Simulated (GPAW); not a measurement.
# Cost against accuracy in the optics of BaTiO3, part 2 of 2

How far do the settings move the optical read-outs of BaTiO3?

GPAW 26.7.0; DFT, LDA, plane-wave PAW (GPAW data sets), scalar-relativistic, RPA, optical limit.

So far. Step 6 (Scissors of 1.2 eV): ε∞ goes from 6.32 to 5.38 and the main peak goes from 3.96 to 5.16 eV, at about the same cost with the bands' step included (this step alone took 20 s, against 20 s).

### 7. Scissors of 1.6 eV (continued)

The runs together. The Im ε by photon energy; read off at these points:

```
photon energy (eV)  base run  scissors of 1.6 eV
             0.000         0                   0
             0.250    0.0197             0.00655
             0.500    0.0410              0.0133
             0.750    0.0659              0.0203
             1.000    0.0981              0.0280
             1.250     0.146              0.0366
             1.500     0.234              0.0463
             1.750     0.498              0.0579
             2.000     0.890              0.0721
             2.250      1.33              0.0902
             2.500      2.24               0.115
             2.750      2.81               0.151
             3.000      3.70               0.215
             3.250      5.13               0.374
             3.302      5.24               0.440
             3.500      4.49               0.804
             3.750      6.27                1.10
             3.936      7.32                1.56
             4.000      7.29                1.81
             4.250      6.90                2.68
             4.500      5.39                3.27
             4.750      4.01                4.43
             5.000      3.77                4.86
             5.250      3.06                5.26
             5.500      2.76                7.26
             5.565      2.68                7.35
             5.750      2.82                7.17
             6.000      3.17                6.05
             6.250      3.10                4.54
             6.500      3.34                3.93
             6.750      4.14                3.49
             7.000      4.50                2.78
             7.250      4.96                2.63
             7.500      4.37                3.23
             7.750      3.95                3.08
             8.000      3.86                3.25
             8.250      4.60                3.70
             8.500      4.42                4.45
             8.750      4.54                4.82
             8.895      4.73                4.96
             9.000      4.85                4.72
             9.250      3.92                4.00
             9.500      3.71                3.85
             9.750      3.94                4.31
            10.000      3.75                4.48
            10.250      3.45                4.39
            10.500      3.71                4.76
            10.750      2.78                4.34
            11.000      2.55                3.66
            11.250      2.68                3.89
            11.500      2.26                3.88
            11.750      2.24                3.47
            12.000      1.75                3.88
            12.250      1.49                3.05
            12.500      1.30                2.55
            12.750      1.09                2.65
            13.000     0.951                2.44
            13.250     0.878                2.32
            13.500     0.813                1.92
            13.750     0.896                1.60
```

ε∞ goes from 6.32 to 5.15 and the main peak goes from 3.96 to 5.56 eV, at about the same cost with the bands' step included (this step alone took 20 s, against 20 s).

### 8. Scissors of 2 eV

The gap is opened by hand; the transitions move up and the static response falls.

df.py

```python
from gpaw.response.df import DielectricFunction

df = DielectricFunction('full.gpw', frequencies={'type': 'nonlinear', 'domega0': 0.03, 'omega2': 8},
                        ecut=50,
                        eta=0.15,
                        nbands=68,
                        eshift=2.0,
                        txt='df.txt')
for direction in ['x']:
    df.get_dielectric_function(xc='RPA', direction=direction, filename=f'df_{direction}.csv')
```

On the command line:

```console
OMP_NUM_THREADS=1 python df.py
```

Run time: 20 s. Hardware: 1 thread of Arm Neoverse V1, shared host; peak memory 0.36 GiB.

Numbers from this step:

* electronic dielectric constant ε∞, mean over x, y and z (by symmetry where fewer were run): 4.948
* main peak of Im epsilon, first axis: 5.966 eV

The runs together. Table of Im ε by photon energy; read off at these points:

```
photon energy (eV)  base run  scissors of 2 eV
              0.00         0                 0
              0.50    0.0410            0.0108
              1.00    0.0981            0.0225
              1.50     0.234            0.0366
              2.00     0.890            0.0551
              2.50      2.24            0.0824
              3.00      3.70             0.131
              3.30      5.24             0.187
              3.50      4.49             0.261
              3.94      7.32             0.865
              4.00      7.29             0.914
              4.50      5.39              2.27
              5.00      3.77              3.72
              5.50      2.76              4.53
              6.00      3.17              7.33
              6.50      3.34              5.42
              7.00      4.50              3.80
              7.27      4.97              3.01
              7.50      4.37              2.79
              8.00      3.86              3.18
              8.50      4.42              3.35
              9.00      4.85              4.52
              9.28      3.82              4.97
              9.50      3.71              4.38
             10.00      3.75              3.87
             10.50      3.71              4.42
             11.00      2.55              4.84
             11.50      2.26              3.71
             12.00      1.75              3.74
             12.50      1.30              3.73
             13.00     0.951              2.56
             13.50     0.813              2.28
```

ε∞ goes from 6.32 to 4.95 and the main peak goes from 3.96 to 5.97 eV, at about the same cost with the bands' step included (this step alone took 20 s, against 20 s).

### 9. Cost and result

Times include the step that made the bands; memory is that of the last step alone.

Times are for 1 thread of Arm Neoverse V1, shared host. Results by setting:

```
no.                       run  electronic dielectric constant ε∞, mean over x, y and z (by symmetry where fewer were run)  main peak of Im epsilon, first axis (eV)     time  memory (GiB)
  1  dielectric function, RPA                                                                                       6.321                                     3.957  2.8 min          0.36
  2        scissors of 0.4 eV                                                                                       5.954                                     4.358  2.8 min          0.36
  3        scissors of 0.8 eV                                                                                       5.644                                     4.760  2.8 min          0.36
  4        scissors of 1.2 eV                                                                                       5.380                                     5.162  2.8 min          0.36
  5        scissors of 1.6 eV                                                                                       5.151                                     5.565  2.8 min          0.36
  6          scissors of 2 eV                                                                                       4.948                                     5.966  2.8 min          0.36
```

### 10. Results

| Property | Result |
| --- | --- |
| electronic dielectric constant ε∞, mean over x, y and z (by symmetry where fewer were run) (RPA) | 6.32 |
| main peak of Im epsilon, first axis | 3.96 eV |

What this shows: ε∞ moves most in “scissors of 2 eV” (-22 %), “scissors of 1.6 eV” (-19 %) and “scissors of 1.2 eV” (-15 %). On the mesh the gap is 1.69 eV and the least direct gap 1.83 eV, so on this mesh the band edges lie at different points. Across the runs of step 9 the electronic dielectric constant ε∞, mean over x, y and z (by symmetry where fewer were run) runs from 4.95 (scissors of 2 eV) to 6.32 (dielectric function, RPA). Excitons and phonon-assisted transitions are missing; LDA gaps are as a rule too small, which pulls the onset down and ε∞ up. Spin-orbit coupling is left out although heavy atoms are present. The sum runs over mesh points, so small or evenly spaced maxima can still be ripples of the mesh. In this version of GPAW the matrix elements of the optical limit are incomplete, which can lower ε − 1 by up to a tenth where first-row anions or d states rule, and shift it by more in d metals.

[Machine, clock and banner lines and Python warnings are left out of the logs.]

[Logs are printed without paths, hosts, clocks, repeated set-up lines and the standing remarks that a program may print on its own settings, such as how far it seeks lower states.]

[Hosts, paths, dates, database ids (printed as entryN), source tags and the programs' standing remarks are cut or masked in the printed files.]
